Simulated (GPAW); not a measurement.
**Core-hole calculation of the Sn K edge in SnP (I4mm)**

Aim: the near-edge shape at the Sn K edge of SnP (I4mm), and what the core hole does to it.

Calculated with GPAW 26.7.0; X-ray absorption from dipole matrix elements to empty bands, plane-wave PAW LDA.

## (1) Starting point

The structure is tetragonal, space group I4mm (No. 107). Conventional cell: a = 3.831 Å, b = 3.831 Å, c = 5.963 Å, α = 90.00°, β = 90.00°, γ = 90.00°. Nearest to Sn lie 5 P at 2.55 to 2.74 Å. Nearest to P lie 5 Sn at 2.55 to 2.74 Å. Farther neighbours are not listed.

## (2) The field without a hole

The ground state comes first: it tells whether the system has a gap, which decides how the excited electron is treated.

File scf.py:

```python
import numpy as np
from ase import Atoms
from ase.parallel import parprint, paropen
from gpaw import GPAW, PW, FermiDirac, Mixer, MixerDif, setup_paths
from gpaw.test import gen
setup_paths.insert(0, '.')
gen('Sn', name='nch1s', xcname='LDA', corehole=(1, 0, 0), write_xml=True)
from gpaw.mpi import world
world.barrier()

atoms = Atoms('SnP',
    cell=[[-1.9155, 1.9155, 2.9815],
     [1.9155, -1.9155, 2.9815],
     [1.9155, 1.9155, -2.9815]],
    scaled_positions=[[0, 0, 0],
     [0.428, 0.428, 0]],
    pbc=True)
atoms.calc = calc = GPAW(legacy_gpaw=True, mode=PW(430), xc='LDA', setups={0: 'nch1s'},
    kpts={'size': (9, 9, 9), 'gamma': True}, occupations=FermiDirac(0.05),
    charge=0, mixer=Mixer(0.1, 5, 50), maxiter=150,
    convergence={'density': 0.0001}, txt='scf.txt')
energy = atoms.get_potential_energy() + calc.get_reference_energy()
ef = calc.get_fermi_level()
out = dict(energy=energy, fermi=ef, forces=atoms.get_forces().tolist())
parprint(f'all-electron energy {energy:.4f} eV, Fermi level {ef:.4f} eV')
ev = np.array([[calc.get_eigenvalues(k, s) for k in range(len(calc.get_ibz_k_points()))] for s in range(calc.get_number_of_spins())])
out['homo'], out['lumo'], out['counts'] = ev[ev < ef].max(), ev[ev > ef].min(), sorted(set((ev < ef).sum((0, 2)).tolist()))
out['filled'] = (ev[:, 0] < ef).sum(1).tolist()
import json
with paropen('out.json', 'w') as f:
    json.dump(out, f)
```

The run is started by

```console
OMP_NUM_THREADS=1 mpirun -n 4 gpaw python scf.py
```

Numbers of over 12 decimals in the logs are rounded to 6 here.

Log:

```text
Input parameters:
  convergence: {density: 0.0001}
  kpts: {gamma: True,
         size: (9, 9, 9)}
  maxiter: 150
  mixer: {backend: pulay,
          beta: 0.1,
          method: separate,
          nmaxold: 5,
          weight: 50}
  mode: {ecut: 430.0,
         name: pw}
  occupations: {fixmagmom: False,
                name: fermi-dirac,
                width: 0.05}
  setups: {0: nch1s}

Initialize ...

[... PAW data sets ...]

Reference energy: -177138.192618  # eV

Spin-paired calculation

[... convergence settings ...]
Symmetries present (total): 8
  [... symmetry matrices ...]

729 k-points: 9 x 9 x 9 Monkhorst-Pack grid
75 k-points in the irreducible part of the Brillouin zone
       k-points in crystal coordinates                weights
   0:     0.00000000    0.00000000    0.00000000          1/729
   1:     0.11111111   -0.11111111    0.00000000          4/729
   2:     0.11111111   -0.11111111    0.11111111          4/729
   3:     0.11111111    0.00000000    0.00000000          8/729
   4:     0.11111111    0.11111111   -0.11111111          2/729
   5:     0.22222222   -0.22222222    0.00000000          4/729
   6:     0.22222222   -0.22222222    0.11111111          8/729
   7:     0.22222222   -0.22222222    0.22222222          4/729
   8:     0.22222222   -0.11111111    0.00000000         16/729
   9:     0.22222222   -0.11111111    0.11111111          8/729
          ...
  74:     0.44444444    0.44444444    0.44444444          8/729

Wave functions: Plane wave expansion
  Cutoff energy: 430.000 eV
  Number of coefficients (min, max): 866, 903
  Pulay-stress correction: 0.000000 eV/Ang^3 (de/decut=0.000000)
  Using FFTW library
  Wavefunction extrapolation:
    Improved wavefunction reuse through dual PAW basis

Occupation numbers: Fermi-Dirac:
  width: 0.0500  # eV

Eigensolver
   Davidson(niter=2)

Densities:
  Coarse grid: 20*20*20 grid
  Fine grid: 40*40*40 grid
  Total Charge: 0.000000

Density mixing:
  Method: separate
  Backend: pulay
  Linear mixing parameter: 0.1
  old densities: 5
  Width of damping distribution: 1.1
  Damping of long wavelength oscillations: 50

[... Hamiltonian set-up ...]
Number of atoms: 2
Number of atomic orbitals: 13
Number of bands in calculation: 13
Number of valence electrons: 19
Bands to converge: occupied

... initialized

Initializing position-dependent things.

Density initialized from atomic densities
Creating initial wave functions:
  13 bands from LCAO basis set

       P

       Sn

Atomic positions and initial magnetic moments

Positions:
   0 Sn     0.000000    0.000000    0.000000    ( 0.0000,  0.0000,  0.0000)
   1 P      0.000000   -0.000000    2.552164    ( 0.0000,  0.0000,  0.0000)

Unit cell:
           periodic     x           y           z      points  spacing
  1. axis:    yes   -1.915500    1.915500    2.981500    20     0.1612
  2. axis:    yes    1.915500   -1.915500    2.981500    20     0.1612
  3. axis:    yes    1.915500    1.915500   -2.981500    20     0.1354

  Lengths:   4.028352   4.028352   4.028352
  Angles:  123.215583 123.215583  84.515206

Effective grid spacing dv^(1/3) = 0.1762

iter:   1   -10.927857
iter:   2   -10.874559   -1.38  -1.27
iter:   3   -10.771504   -1.96  -1.35
iter:   4   -10.768785   -3.23  -1.70
iter:   5   -10.765870c  -3.48  -1.85
iter:   6   -10.765567c  -4.43  -2.68
iter:   7   -10.765499c  -4.96  -2.89
iter:   8   -10.765451c  -5.05  -3.08
iter:   9   -10.765441c  -6.47  -3.38
iter:  10   -10.765451c  -6.24  -3.43
iter:  11   -10.765460c  -6.52  -3.46
iter:  12   -10.765439c  -5.93  -3.37
iter:  13   -10.765438c  -6.51  -3.91
iter:  14   -10.765438c  -7.74c -4.14c

Converged after 14 iterations.

Dipole moment: (-0.000000, 0.000000, -0.426655) |e|*Ang

Energy contributions relative to reference atoms: (reference = -177138.192618)

Kinetic:        +11.942572
Potential:      -10.925416
External:        +0.000000
XC:             -11.780852
Entropy (-ST):   -0.006373
Local:           +0.001444
SIC:             +0.000000
--------------------------
Free energy:    -10.768625
Extrapolated:   -10.765438

Showing only first 2 kpts
 Kpt  Band  Eigenvalues  Occupancy
  0     7      5.64984    2.00000
  0     8      5.64984    2.00000
  0     9      5.99748    2.00000
  0    10     11.18859    0.00000

  1     7      5.24205    2.00000
  1     8      5.60401    2.00000
  1     9      7.63094    0.00041
  1    10     10.63024    0.00000

Fermi level: 7.20604

No gap
No difference between direct/indirect transitions

Forces in eV/Ang:
  0 Sn    0.00000    0.00000   -0.23450
  1 P     0.00000    0.00000    0.24562
Scalar-relativistic atomic LDA calculation for Sn (Tin, Z=50)
Core hole in 1s state (1s occupation: 2.0)
750 radial gridpoints.
|------------------------------------------------|
|------------------------------------------------|
[... the atom generator's iteration count ...]

Energy contributions:
-------------------------
Kinetic:    +6433.602378
XC:          -159.347132
Potential: -12443.201828
-------------------------
Total:      -6168.946582

state      eigenvalue         ekin         rmax
-----------------------------------------------
1s^2.0 : -1063.730537  1353.317949        0.019
2s^2.0 :  -160.675785   281.234255        0.106
2p^6.0 :  -144.457695   266.941499        0.085
3s^2.0 :   -30.987638    80.007389        0.308
3p^6.0 :   -25.667637    74.293258        0.301
3d^10.0:   -17.408854    67.551481        0.251
4s^2.0 :    -4.906972    21.601013        0.745
4p^6.0 :    -3.291998    18.274761        0.788
4d^10.0:    -0.952163    12.016196        0.887
5s^2.0 :    -0.396843     2.800661        2.004
5p^2.0 :    -0.142200     1.472983        2.539
-----------------------------------------------
(units: Bohr and Hartree)

Generating PAW setup
Kinetic energy of the core from tauc = 6485.771847213579
Cutoffs:
rc(s)=2.270
rc(p)=2.400
rc(d)=2.240
rc(vbar)=2.250
rc(comp)=2.260
rc(nct)=2.400

Kinetic energy of the core states: 6304.893134
Charge: 0.0
Core electrons: 36.0
Valence electrons: 14.0
Pseudo-core charge: 0.328396
Shape function alpha=1.958
Pseudo-electron charge 6.835440
state    eigenvalue         norm
--------------------------------
5s(2) :    -0.396843     1.152734
*s    :     0.603157
5p(2) :    -0.142200     1.024228
*p    :     0.857800
4d(10):    -0.952163     0.215312
*d    :     0.047837
--------------------------------

Diagonalizing with gridspacing h=0.050

state   all-electron     PAW
-------------------------------
5s:      -0.396843    -0.397377
5p:      -0.142200    -0.142842
4d:      -0.952163    -0.953074
*f:                    0.066259
-------------------------------
all-electron energy -177148.9581 eV, Fermi level 7.2060 eV
```

It took 5.7 s on 4 MPI ranks of Arm Neoverse V2, shared host; peak memory 0.16 GiB.

The mesh shows no gap, so the system is treated as a metal and the core electron is put at the Fermi level (neutral cell).

## (3) Spectrum without a core hole, Sn atom 1

Without a hole the spectrum is the empty density of states of the right symmetry on the absorber, weighted by matrix elements. It needs only the small cell and serves as the baseline. The data set with a hole of occupation 0 only carries the core orbital.

The absorber has 1 P at 2.55 Å and 4 P at 2.74 Å (distorted square pyramidal, site symmetry 4mm).

File xas.py:

```python
import numpy as np
from ase import Atoms
from ase.parallel import parprint, paropen
from gpaw import GPAW, PW, FermiDirac, Mixer, MixerDif, setup_paths
from gpaw.test import gen
setup_paths.insert(0, '.')
gen('Sn', name='nch1s', xcname='LDA', corehole=(1, 0, 0), write_xml=True)
from gpaw.mpi import world
world.barrier()

atoms = Atoms('SnP',
    cell=[[-1.9155, 1.9155, 2.9815],
     [1.9155, -1.9155, 2.9815],
     [1.9155, 1.9155, -2.9815]],
    scaled_positions=[[0, 0, 0],
     [0.428, 0.428, 0]],
    pbc=True)
atoms.calc = calc = GPAW(legacy_gpaw=True, mode=PW(430), xc='LDA', setups={0: 'nch1s'},
    kpts={'size': (12, 12, 12), 'gamma': True}, occupations=FermiDirac(0.1),
    charge=0, mixer=Mixer(0.1, 5, 50), maxiter=150,
    convergence={'density': 0.0001}, txt='scf.txt')
energy = atoms.get_potential_energy() + calc.get_reference_energy()
ef = calc.get_fermi_level()
out = dict(energy=energy, fermi=ef, forces=atoms.get_forces().tolist())
parprint(f'all-electron energy {energy:.4f} eV, Fermi level {ef:.4f} eV')
ev = np.array([[calc.get_eigenvalues(k, s) for k in range(len(calc.get_ibz_k_points()))] for s in range(calc.get_number_of_spins())])
out['homo'], out['lumo'], out['counts'] = ev[ev < ef].max(), ev[ev > ef].min(), sorted(set((ev < ef).sum((0, 2)).tolist()))
out['filled'] = (ev[:, 0] < ef).sum(1).tolist()

from ase.units import Ha
from gpaw.xas import dipole_matrix_elements
nb = int(calc.get_number_of_electrons() / 2) + 29
top = nb
nscf = calc.fixed_density(kpts={'size': (6, 6, 6), 'gamma': True},
    convergence={'eigenstates': 1.0}, txt='nscf.txt')
nscf.diagonalize_full_hamiltonian(nbands=nb)
cell = atoms.cell.array
ops = [cell.T @ U.T @ np.linalg.inv(cell.T) for U in nscf.wfs.kd.symmetry.op_scc]
E = np.arange(-25, 34, 0.1)
fwhm = np.interp(E, [4, 25], [8.49, 8.49])
Y, X, zero, highest = 0, 0, 1e9, 1e9
for spin in range(nscf.get_number_of_spins()):
    wfs = nscf.wfs
    A = dipole_matrix_elements(wfs.setups[0])
    eps = np.zeros((wfs.kd.nibzkpts, nb))
    d = np.zeros((3, A.shape[1], wfs.kd.nibzkpts, nb), complex)
    for kpt in wfs.kpt_u:
        if kpt.s == spin and 0 in kpt.P_ani:
            eps[kpt.k] = kpt.eps_n * Ha
            d[:, :, kpt.k] = (kpt.weight * wfs.nspins / 2) ** 0.5 * np.inner(A, kpt.P_ani[0])
    world.sum(eps)
    world.sum(d)
    T = np.einsum('amkn,bmkn->abkn', d, d.conj()).real
    T = sum(np.einsum('ai,ijkn,bj->abkn', R, T, R) for R in ops) / len(ops)
    empty = eps > ef
    zero, highest = min(zero, eps[empty].min()), min(highest, eps[:, top - 1].min())
    lines = [(eps, T, empty)] if spin == 0 else lines + [(eps, T, empty)]
for eps, T, empty in lines:
    f = np.einsum('aakn->akn', T).reshape(3, -1)
    x = eps.ravel() - zero
    w = np.interp(x, E, fwhm) / 2.35482
    g = np.exp(-0.5 * ((E[:, None] - x) / w) ** 2) / (w * (2 * np.pi) ** 0.5)
    Y = Y + (f * empty.ravel()) @ g.T
    X = X + (f * ~empty.ravel()) @ g.T
out.update(E=E.round(2).tolist(), xas=Y.tolist(), xes=X.tolist(), zero=zero, valid=highest - zero, nk=len(eps), nb=nb)
for i in range(0, len(E), 10):
    parprint(f'{E[i]:7.2f}', *(f'{v:10.3e}' for v in Y[:, i]))
import json
with paropen('out.json', 'w') as f:
    json.dump(out, f)
```

The run is started by

```console
OMP_NUM_THREADS=1 mpirun -n 4 gpaw python xas.py
```

Log:

```text
Input parameters:
  convergence: {density: 0.0001}
  kpts: {gamma: True,
         size: (12, 12, 12)}
  maxiter: 150
  mixer: {backend: pulay,
          beta: 0.1,
          method: separate,
          nmaxold: 5,
          weight: 50}
  mode: {ecut: 430.0,
         name: pw}
  occupations: {fixmagmom: False,
                name: fermi-dirac,
                width: 0.1}
  setups: {0: nch1s}

Initialize ...

[...]
*d    :     0.047837
--------------------------------

Diagonalizing with gridspacing h=0.050

state   all-electron     PAW
-------------------------------
5s:      -0.396843    -0.397377
5p:      -0.142200    -0.142842
4d:      -0.952163    -0.953074
*f:                    0.066259
-------------------------------
all-electron energy -177148.9665 eV, Fermi level 7.0692 eV
[...]
32.00  1.198e-08  1.198e-08  1.273e-08
  33.00  1.085e-08  1.085e-08  1.101e-08
[key lines of the parts left out:]
Converged after 15 iterations.
Dipole moment: (0.000000, 0.000000, -0.428599) |e|*Ang
Free energy:    -10.782436
Fermi level: 7.06924
```

The job ended after 20 s (4 MPI ranks; peak memory 0.27 GiB; 79 s of CPU time).

The Sn K spectrum, Sn atom 1, no core hole (energy from the lowest empty level; intensity scaled to a mean of 1 over the first 20 eV; polarised curves are means over the symmetry-equivalent atoms):

```csv
E (eV),isotropic,ε ⊥ c,ε ∥ c
-2.00,0.32,0.33,0.30
-1.25,0.42,0.43,0.40
-0.50,0.53,0.54,0.51
0.25,0.64,0.66,0.62
1.00,0.76,0.77,0.73
1.75,0.87,0.89,0.85
2.50,0.97,0.99,0.94
3.25,1.06,1.07,1.03
4.00,1.13,1.14,1.09
4.75,1.17,1.19,1.13
5.50,1.20,1.22,1.15
6.25,1.20,1.23,1.16
7.00,1.19,1.22,1.15
7.75,1.17,1.20,1.12
8.50,1.15,1.17,1.10
9.25,1.12,1.14,1.07
10.00,1.08,1.10,1.05
10.75,1.05,1.06,1.03
11.50,1.02,1.03,1.01
12.25,1.00,1.00,0.99
13.00,0.97,0.97,0.97
13.75,0.95,0.95,0.96
14.50,0.94,0.94,0.94
15.25,0.92,0.92,0.92
16.00,0.91,0.91,0.90
16.75,0.90,0.90,0.88
17.50,0.88,0.89,0.86
18.25,0.87,0.88,0.85
19.00,0.86,0.87,0.84
19.75,0.84,0.85,0.83
20.50,0.83,0.83,0.84
21.25,0.82,0.80,0.85
22.00,0.81,0.78,0.86
22.75,0.80,0.76,0.88
23.50,0.79,0.74,0.90
24.25,0.79,0.73,0.92
25.00,0.79,0.72,0.94
25.75,0.80,0.72,0.95
26.50,0.80,0.72,0.95
27.25,0.80,0.72,0.95
28.00,0.79,0.73,0.93
28.75,0.79,0.73,0.90
29.50,0.77,0.72,0.87
30.25,0.75,0.71,0.82
31.00,0.72,0.69,0.77
```

Main maxima below 27 eV (height): 6.2 eV (1.20). A K edge sees empty p states on the absorber.

The same matrix elements for filled bands give the Sn K emission of Sn atom 1 (ground-state approximation; energy from the lowest empty level, largest value 1):

```csv
E (eV),emission
-24.00,0.00
-23.25,0.00
-22.50,0.00
-21.75,0.00
-21.00,0.00
-20.25,0.00
-19.50,0.01
-18.75,0.01
-18.00,0.01
-17.25,0.02
-16.50,0.03
-15.75,0.04
-15.00,0.05
-14.25,0.07
-13.50,0.09
-12.75,0.12
-12.00,0.15
-11.25,0.19
-10.50,0.24
-9.75,0.31
-9.00,0.38
-8.25,0.47
-7.50,0.57
-6.75,0.67
-6.00,0.77
-5.25,0.86
-4.50,0.93
-3.75,0.98
-3.00,1.00
-2.25,0.98
-1.50,0.93
-0.75,0.86
0.00,0.76
0.75,0.65
1.50,0.53
2.25,0.42
3.00,0.32
```

Emission maxima: -3.0 eV (1.00).

## (4) Supercell without a hole, the energy reference

The photon energy needs a difference of total energies, so the cell and mesh of the coming hole run are first run without a hole.

Changes to scf.py since step 2:

```diff
@@ -10,11 +10,21 @@
 
-atoms = Atoms('SnP',
-    cell=[[-1.9155, 1.9155, 2.9815],
-     [1.9155, -1.9155, 2.9815],
-     [1.9155, 1.9155, -2.9815]],
+atoms = Atoms('Sn6P6',
+    cell=[[-1.9155, -5.7465, 2.9815],
+     [-1.9155, 5.7465, 2.9815],
+     [-3.831, 0, -5.963]],
     scaled_positions=[[0, 0, 0],
-     [0.428, 0.428, 0]],
+     [0.66666667, 0.33333333, 0],
+     [0.33333333, 0.66666667, 0],
+     [0.5, 0.5, 0.5],
+     [0.16666667, 0.83333333, 0.5],
+     [0.83333333, 0.16666667, 0.5],
+     [0.214, 0.214, 0.786],
+     [0.88066667, 0.54733333, 0.786],
+     [0.54733333, 0.88066667, 0.786],
+     [0.714, 0.714, 0.286],
+     [0.38066667, 0.04733333, 0.286],
+     [0.04733333, 0.38066667, 0.286]],
     pbc=True)
 atoms.calc = calc = GPAW(legacy_gpaw=True, mode=PW(430), xc='LDA', setups={0: 'nch1s'},
-    kpts={'size': (9, 9, 9), 'gamma': True}, occupations=FermiDirac(0.05),
+    kpts={'size': (3, 3, 3), 'gamma': True}, occupations=FermiDirac(0.1),
     charge=0, mixer=Mixer(0.1, 5, 50), maxiter=150,
```

The run is started by

```console
OMP_NUM_THREADS=1 mpirun -n 4 gpaw python scf.py
```

Log:

```text
Input parameters:
  convergence: {density: 0.0001}
  kpts: {gamma: True,
         size: (3, 3, 3)}
  maxiter: 150
  mixer: {backend: pulay,
          beta: 0.1,
          method: separate,
          nmaxold: 5,
          weight: 50}
  mode: {ecut: 430.0,
         name: pw}
  occupations: {fixmagmom: False,
                name: fermi-dirac,
                width: 0.1}
  setups: {0: nch1s}

Initialize ...

[...]
*s    :     0.603157
5p(2) :    -0.142200     1.024228
*p    :     0.857800
4d(10):    -0.952163     0.215312
*d    :     0.047837
--------------------------------

Diagonalizing with gridspacing h=0.050

state   all-electron     PAW
-------------------------------
5s:      -0.396843    -0.397377
5p:      -0.142200    -0.142842
4d:      -0.952163    -0.953074
*f:                    0.066259
-------------------------------
all-electron energy -1062893.6761 eV, Fermi level 7.0638 eV
[key lines of the parts left out:]
Converged after 14 iterations.
Dipole moment: (1.527303, 0.000000, -4.959391) |e|*Ang
Free energy:    -64.585156
Fermi level: 7.06381
```

Elapsed: 29 s, on 4 MPI ranks; peak memory 0.24 GiB.

Reference energy: -1062893.676 eV with the cores included.

(Continued in part 2 of 3.)

[Banner, clock and machine lines of the logs are left out without a mark of their own.]

[Logs are printed without paths, hosts, clocks, repeated set-up lines and the standing remarks that a program may print on its own settings, such as how far it seeks lower states.]

[Hosts, paths, dates, database ids (printed as entryN), source tags and the programs' standing remarks are cut or masked in the printed files.]

[Lists of maxima count a maximum above −3 eV only where it reaches 4 % of the highest in the window and stands out from its surroundings by 2 % of it (1.5 % where it reaches 55 %); shoulders and weaker maxima are passed over, and of the rest the first, up to two pre-edge ones and the few strongest are named.]
